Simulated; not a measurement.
**Angle-resolved view of monolayer T-ZrS2**

Aim: the bands that angle-resolved photoemission would see on monolayer T-ZrS2, and the vacuum level.

Method: DFT, PBEsol, plane-wave PAW, default files, scalar-relativistic, in the first sound run; inputs show where later runs differ.

Report form: the programs' logs are mostly left out.

### 1. Set-up

The cell holds 3 atoms: 2 S and 1 Zr. Cell: a = 3.630 Å, b = 3.630 Å, c = 17.916 Å, α = 90.0°, β = 90.0°, γ = 120.0°. It derives from ZrS2. How the cell was made: sheets cut from a layered crystal; 1 sheet. Regions: L1, 1 atom (1 S); L2, 1 atom (1 Zr); L3, 1 atom (1 S). Vacuum lies along c.

### 2. Relaxing the atoms

The cut or typed positions aren't at rest, and spectra shift with geometry, so the relaxation comes first. A dispersion term is on.

input.yaml reads:

```yaml
crystal:
  lattice:
    - [3.629999041, 0.0, 0.0]
    - [-1.81499952, 3.143671385, 0.0]
    - [0.0, 0.0, 17.91564]
  atoms:
    - { symbol: S, position: [0.333333333, 0.666666667, 0.58137136] }
    - { symbol: Zr, position: [0.0, 0.0, 0.5] }
    - { symbol: S, position: [0.666666667, 0.333333333, 0.41862864] }
kpoints:
  mp_grid: { grid: [6, 6, 1] }
scf:
  occupations: { method: fermi_dirac, width: 0.02 }
  n_extra_bands: 8
hamiltonian:
  xc: pbesol
  pseudopotentials: { kind: paw }
  dispersion: d3bj
output:
  forces: true
  write_potential: true
  volumetric_format: []
relax:
  f_tol: 0.03
  max_steps: 45
```

Launch:

```console
$ dft run input.yaml --threads 4 --pin off --max-ram 10240MiB --backend cpu --events-out ev --progress --plain --runs-dir out
```

Wall time 1.9 s (4 threads of Arm Neoverse V2, shared host); peak memory 0.41 GiB; 5.8 s of CPU time.

The steps of the relaxation:

```
step  energy less that of the first step (eV)  largest force component (eV/Å)
   1                                   0.0000                          0.1448
   2                                   0.0004                          0.1594
   3                                  -0.0018                          0.0026
```

Relaxation step 2 was tried and not accepted.

Forces are held to the 12 operations that the run works with; a distortion that breaks them can't arise in this run.

The atoms that moved most (Å):

```
atom     dx     dy      dz  length
  S1  0.000  0.000  -0.013   0.013
  S3  0.000  0.000   0.013   0.013
```

Final coordinates:

```cif
data_structure
_symmetry_space_group_name_H-M 'P 1'
_symmetry_Int_Tables_number 1
_cell_length_a 3.6300
_cell_length_b 3.6300
_cell_length_c 17.9156
_cell_angle_alpha 90.000
_cell_angle_beta 90.000
_cell_angle_gamma 120.000
_cell_volume 204.44
loop_
_atom_site_label
_atom_site_type_symbol
_atom_site_fract_x
_atom_site_fract_y
_atom_site_fract_z
_atom_site_occupancy
S1 S 0.33333 0.66667 0.58066 1
Zr2 Zr 0.00000 0.00000 0.50000 1
S3 S 0.66667 0.33333 0.41934 1
```

A gap read on the k-mesh alone can miss the band edges.

This step gave:

| Property | Result |
| --- | --- |
| free energy | -5903.6981 eV |
| Fermi energy | -1.444 eV |
| symmetry operations | 12 |
| gap on the k-mesh | 1.034 eV |
| ionisation potential, upper face | 6.372 eV |
| upper vacuum level less the lowest empty level (Kohn–Sham affinity) | 5.338 eV |
| ionisation potential, lower face | 6.372 eV |

The relaxation ends 0.6 meV an atom lower, with a largest force component of 0.0026 eV/Å.

### 3. Layer-resolved bands, DOS and potential

The main run: bands along the zone's path, the projected DOS and the planar potential.

input.yaml reads:

```yaml
crystal:
  lattice:
    - [3.6299990409, -3.0e-10, 0.0]
    - [-1.8149995202, 3.1436713853, 0.0]
    - [0.0, 0.0, 17.91564]
  atoms:
    - { symbol: S, position: [0.3333333333, 0.6666666667, 0.5806555874] }
    - { symbol: Zr, position: [0.0, 0.0, 0.5] }
    - { symbol: S, position: [0.6666666667, 0.3333333333, 0.4193444126] }
kpoints:
  mp_grid: { grid: [12, 12, 1] }
scf:
  occupations: { method: fermi_dirac, width: 0.02 }
  n_extra_bands: 8
hamiltonian:
  xc: pbesol
  pseudopotentials: { kind: paw }
output:
  forces: true
  write_potential: true
  volumetric_format: []
  efg: { contact_densities: true }
  dos:
    projected: true
    de: 0.05
    e_range: [-30, 12]
    method: { smearing: { sigma: 0.12, scheme: gaussian } }
  eigenstates:
    kpoints:
      - [0.33333333, 0.33333333, 0.0]
      - [0.31666667, 0.31666667, 0.0]
      - [0.3, 0.3, 0.0]
      - [0.28333333, 0.28333333, 0.0]
      - [0.26666667, 0.26666667, 0.0]
      - [0.25, 0.25, 0.0]
      # [... 40 more points ...]
      - [0.36666667, 0.26666667, 0.0]
      - [0.35, 0.3, 0.0]
    e_range: [-8.0, 6.0]
    unfold:
      supercell_matrix: [[1, 0, 0], [0, 1, 0], [0, 0, 1]]
      layers:
        axis: 3
        edges: [0.196076, 0.439508, 0.46651, 0.53349, 0.560492, 0.803924]
```

Run time: 4.7 s. Hardware: 4 threads; peak memory 0.5 GiB; 14 s of CPU time.

This step gave:

```yaml
free_energy: -5903.1138 eV
fermi_energy: -1.447 eV
gap_on_the_k_mesh: 1.042 eV
zero_of_energy: valence-band maximum
share_of_occupied_states_in_no_projected_shell: 0.0063 of the occupied states in the window
ionisation_potential_upper_face: 6.377 eV
upper_vacuum_level_less_the_lowest_empty_level_kohn_sham_affinity: 5.335 eV
ionisation_potential_lower_face: 6.377 eV
```

A(k,E), total over k along the path and E. Zero: valence-band maximum.

Ten even steps from '_' (0.0 eV⁻¹) to '@' (3.9 eV⁻¹), each cell a mean:
```
____::--======****==--______::======--______________________
______________________________________________..____________
::--======----::__________________..::==**########%%##++--::
**++--::______..--==::______..--==**++--::____________::****
==--====**++==--..__::--------::==..__________________..====
______..::::==++####%%##**##%%**::__________________----____
______________________..::..____::--======::::::----..______
__________________________________________..::::..__________
______________________::==--________________________________
____________--====++##++--++****++==--______________________
______::--::__..==++++======++==--==++##****++++==..________
======..____----==..__________..::________::::::==##++======
@@@@%%%%@@%%++--________________::--____..::......--##%%%%@@
__..++++====--==--==++******++====++######**##%%##++====..__
%%**--::--**%%##++====......================------======**%%
****++++**==::..--==--==--==--==------==::____________::++**
________________________..______________::==--::----==::____
______________________________________________..____________
____________________________________________________________
____________________________________________________________
____________________________________________________________
____________________________________________________________
```
Columns: k along the path (Å⁻¹) from 0 to 2.73; rows upwards: E (eV) from -7.18 to 4.86.

A(k,E), top over k along the path and E. Zero: valence-band maximum.

Ten even steps from '0' (0.00 eV⁻¹) to '9' (1.08 eV⁻¹), each cell a mean:
```
001223355330002433200000000000
000000000000000000000000000000
010001110000000000122110111110
222100002320001223210000000023
112233321013332120000000000011
000011234332123210000000002100
000000000000000012222111220000
000000000000000000000011000000
000000000003640000000000000000
000001455687477755300000000000
000343115664545535588766510000
555200345200000120000233486555
998899540000000023001211137889
015543343334443334777678754520
963236764331013334444544444468
665664213433333332341000000366
000000000000000000002432334200
000000000000000000000001000000
000000000000000000000000000000
000000000000000000000000000000
000000000000000000000000000000
000000000000000000000000000000
```
Columns: k along the path (Å⁻¹) from 0 to 2.73; rows upwards: E (eV) from -7.18 to 4.86.

A(k,E), middle over k along the path and E. Zero: valence-band maximum.

Ten even steps from '0' (0.00 eV⁻¹) to '9' (2.33 eV⁻¹), each cell a mean:
```
001222344220001322200000000000
000000000000000000000001000000
245544320000000000136898898532
643200002210000124443100001256
333344321011111231000000000033
000012345566566410000000002200
000000000001210012222111120000
000000000000000000000011000000
000000000000000000000000000000
000000000110001110000000000000
000000001111111001111111000000
001000001000000000000000111110
433222100000000000000000012234
001111111223332222233223221100
211112343220002222211110011112
111121112222222221220000000011
000000000000000000000110111000
000000000000000000000000000000
000000000000000000000000000000
000000000000000000000000000000
000000000000000000000000000000
000000000000000000000000000000
```
Columns: k along the path (Å⁻¹) from 0 to 2.73; rows upwards: E (eV) from -7.18 to 4.86.

Peaks of A(k,E) at the labelled points: for each region the eleven nearest the zero at most, each over 6 % of that point's highest, and the highest may be left out; weight and spread sum the levels within three half widths or 0.3 eV, so near peaks share levels. Peaks of the spectral function, the first 40 of 62 rows:

```
point  weight on  E (eV)  A (1/eV)  weight near the peak  rms spread of levels (eV)
    K      total   -3.36      12.9                     3                      0.076
    K      total   -3.22     7.398                     3                      0.076
    K      total   -1.88      12.9                     3                      0.123
    K      total   -1.62     6.801                     3                      0.123
    K      total    2.38     6.209                     1                          0
    K      total    3.18     12.62                     2                          0
    K        top   -3.36     3.627                 0.894                      0.078
    K        top   -3.22     2.423                 0.894                      0.078
    K        top   -1.88     3.495                 0.927                      0.129
    K        top   -1.62     2.596                 0.927                      0.129
    K        top    2.38     0.569                 0.091                          0
    K        top    3.18     1.612                 0.256                          0
    K     middle   -3.36      2.38                 0.477                      0.065
    K     middle   -3.22     0.856                 0.477                      0.065
    K     middle   -1.88     3.668                 0.632                      0.073
    K     middle   -1.62     0.477                 0.632                      0.073
    K     middle    2.38     3.284                 0.529                          0
    K     middle    3.18     7.063                  1.12                          0
    Γ      total   -3.88     6.265                     1                          0
    Γ      total    -2.7     12.62                     2                          0
    Γ      total   -0.92     6.417                     1                          0
    Γ      total       0     12.67                     2                          0
    Γ      total    1.62     12.53                     2                          0
    Γ      total    2.58     6.269                     1                          0
    Γ        top   -3.88     1.522                 0.243                          0
    Γ        top    -2.7     2.513                 0.398                          0
    Γ        top   -0.92     1.856                 0.289                          0
    Γ        top       0     4.724                 0.747                          0
    Γ        top    1.62     1.045                 0.166                          0
    Γ        top    2.58     1.474                 0.236                          0
    Γ     middle   -3.88     2.299                 0.367                          0
    Γ     middle    -2.7     4.318                 0.684                          0
    Γ     middle   -0.92     1.042                 0.162                          0
    Γ     middle       0      0.63                 0.098                          0
    Γ     middle    1.62     6.767                 1.083                          0
    Γ     middle    2.58     1.582                 0.251                          0
    M      total   -4.42     6.385                     1                          0
    M      total   -2.84     6.574                     1                          0
    M      total   -2.48     7.315                     2                      0.065
    M      total   -2.36     7.282                     2                      0.065
```

The DOS has structure finer than the step of the table below, so its rows give means over 1 eV, whole bins alone (the curve runs from -28.8 to 5.94 eV). Peaks (eV: height): total -26.8: 20.2, -11.4: 7.13, -3.2: 5.15, -2.5: 6.17; S 3p -3.2: 3.67, -2.4: 4.09, -1.2: 3.83, -0.6: 2.69; S 3s -11.4: 6.10; Zr 4d -2.5: 1.90, 1.8: 2.02, 3.6: 3.54, 5.2: 1.78; Zr 5s -12.1: 0.276, -11.8: 0.304, -3.7: 0.166, -3.2: 0.167.

* holds the states left over by the projection beside any projected weight of its own. DOS against E, zero at the valence-band maximum; means over each step; values in states/eV/cell:

```
E (eV)   total     S 3p     S 3s    Zr 4d    Zr 5s   Zr 5p*  Zr 4p
   -28       0        0        0        0        0        0      0
   -27    5.88   0.0865   0.0309  0.00815  0.00883        0   5.74
   -26   0.120  0.00130   1.3e-4   9.2e-5   6.0e-5        0  0.119
   -25       0        0        0        0        0        0      0
   -24       0        0        0        0        0        0      0
   -23       0        0        0        0        0        0      0
   -22       0        0        0        0        0        0      0
   -21       0        0        0        0        0        0      0
   -20       0        0        0        0        0        0      0
   -19       0        0        0        0        0        0      0
   -18       0        0        0        0        0        0      0
   -17       0        0        0        0        0        0      0
   -16       0        0        0        0        0        0      0
   -15       0        0        0        0        0        0      0
   -14       0        0        0        0        0        0      0
   -13  0.0417   5.0e-4   0.0252   1.0e-4   0.0157   8.8e-5      0
   -12    1.63   0.0178     1.20    0.157    0.240   0.0148      0
   -11    2.33   0.0145     2.02    0.219   0.0413   0.0378      0
   -10       0        0        0        0        0        0      0
    -9       0        0        0        0        0        0      0
    -8       0        0        0        0        0        0      0
    -7       0        0        0        0        0        0      0
    -6       0        0        0        0        0        0      0
    -5  0.0157  0.00943   1.3e-4  0.00412  0.00185   1.6e-4      0
    -4    1.56    0.980   0.0408    0.396    0.122   0.0201      0
    -3    3.62     2.47   0.0641    0.933   0.0807   0.0658      0
    -2    3.42     2.45   0.0880    0.792   0.0288   0.0606      0
    -1    2.90     2.57   0.0290    0.228   0.0107   0.0622      0
     0   0.490    0.461  0.00153   0.0192   6.6e-4  0.00765      0
     1   0.626    0.140   0.0120    0.441   0.0114   0.0222      0
     2    1.84    0.362   0.0106     1.39   0.0146   0.0664      0
     3    2.41    0.484  0.00412     1.83   0.0152   0.0760      0
     4    1.22    0.147  0.00791    0.997   0.0392   0.0311      0
     5    2.58    0.790    0.105     1.34   0.0100    0.341      0
```

Sums over each group's atoms; a table of it gives point samples, which can step over narrow peaks. The DOS of the group by E, zero at the valence-band maximum; values in states/eV:

```
E (eV)  layer 1: S 3p  layer 3: S 3p  layer 2: Zr 4d  layer 1: S 3s  layer 3: S 3s  layer 2: Zr 5s  layer 2: Zr 4p
   -14              0              0               0              0              0               0               0
   -12        0.00783        0.00783          0.0225          0.339          0.339           0.244               0
   -10              0              0               0              0              0               0               0
    -8              0              0               0              0              0               0               0
    -6              0              0               0              0              0               0               0
    -4          0.451          0.451           0.365         0.0172         0.0172           0.131               0
    -2           1.31           1.31           0.669         0.0585         0.0585          0.0288               0
     0         0.0727         0.0727         0.00838              0              0          1.0e-6               0
     2          0.191          0.191            1.51        0.00482        0.00482          0.0138               0
     4        0.00931        0.00931           0.160         7.8e-5         7.8e-5         0.00920               0
```

Simulated valence spectra by photon energy, shown to 13 eV, since a deeper line would dwarf them at some energies; the 100 % can be that line's tail at the edge; this run's widths, added to any smearing of the DOS itself: Gaussian 0.1 eV, Lorentzian 0.1 eV plus 0.05 an eV of depth. Intensity against binding energy, zero at the valence-band maximum; values in % of the maximum within 13 eV:

```
binding energy (eV)  21.2 eV  100 eV  1486.7 eV  2150 eV  5414.7 eV
                 -1    0.758    1.18      0.864    0.731      0.504
                  0     4.27    8.27       3.97     3.05       1.58
                  1     43.0    78.7       37.1     27.9       13.5
                  2     59.6    75.5       46.5     35.8       18.5
                  3     58.5    68.1       43.7     33.6       17.4
                  4     28.0    29.4       21.3     16.8       9.78
                  5     2.53    2.95       2.49     2.10       1.45
                  6    0.855    1.29       1.44     1.32       1.10
                  7    0.455    1.01       1.44     1.39       1.27
                  8    0.287    1.14       1.87     1.84       1.78
                  9    0.198    1.82       3.11     3.11       3.08
                 10    0.145    4.69       7.95     7.98       7.98
                 11        -    36.5       60.3     60.4       60.6
                 12        -    27.7       46.6     46.9       47.8
```

Maxima picked by a test of local sharpness, so broad peaks and shoulders can be missing; peaks within 0.45 eV of a curve's cut are left out. Valence peaks, by row:

```
photon energy (eV)  binding energy (eV)  height (% of the maximum within 13 eV)  main shell  its share (%)
              21.2                3.235                                   71.63       Zr 4d          60.11
              21.2                2.435                                     100       Zr 4d          65.42
              21.2                1.185                                   49.81        S 3p          68.11
              21.2               0.5846                                   31.75        S 3p          75.68
               100                26.78                                   25.19       Zr 4p          94.06
               100                11.38                                   60.03        S 3s          96.47
               100                3.185                                   81.55        S 3p          92.52
               100                2.385                                     100        S 3p          91.98
               100                1.185                                   91.48        S 3p          97.06
               100               0.5346                                   64.56        S 3p          98.32
              1487                26.78                                     242       Zr 4p          99.53
              1487                11.38                                     100        S 3s          91.58
              1487                3.185                                   52.99        S 3p           53.2
              1487                2.385                                   69.23        S 3p          49.63
              1487                1.185                                   43.25        S 3p           76.7
              1487               0.5846                                   28.23        S 3p          83.23
              2150                26.78                                   258.1       Zr 4p           99.6
              2150                11.38                                     100        S 3s          93.07
              2150                3.185                                   40.78        S 3p          50.85
              2150                2.385                                   52.67        S 3p             48
              2150                1.185                                   32.69        S 3p          74.64
              2150               0.5846                                   21.14        S 3p          81.76
              5415                26.78                                   261.4       Zr 4p          99.67
              5415                11.38                                     100        S 3s          95.34
              5415                3.185                                   21.24        S 3p          43.29
              5415                2.385                                   25.61        S 3p          43.77
              5415                1.185                                   15.99        S 3p          67.65
              5415               0.5846                                   9.969        S 3p          76.86
```

(Continued in part 2 of 2.)

[Logs are printed without paths, hosts, clocks, repeated set-up lines and the standing remarks that a program may print on its own settings, such as how far it seeks lower states.]

[Hosts, paths, dates, database ids (printed as entryN), source tags and the programs' standing remarks are cut or masked in the printed files.]

[Maps of the electrostatic potential energy from the program leave out the sawtooth potential of an applied field or a dipole correction, so their vacuum need not be flat; work functions include it.]
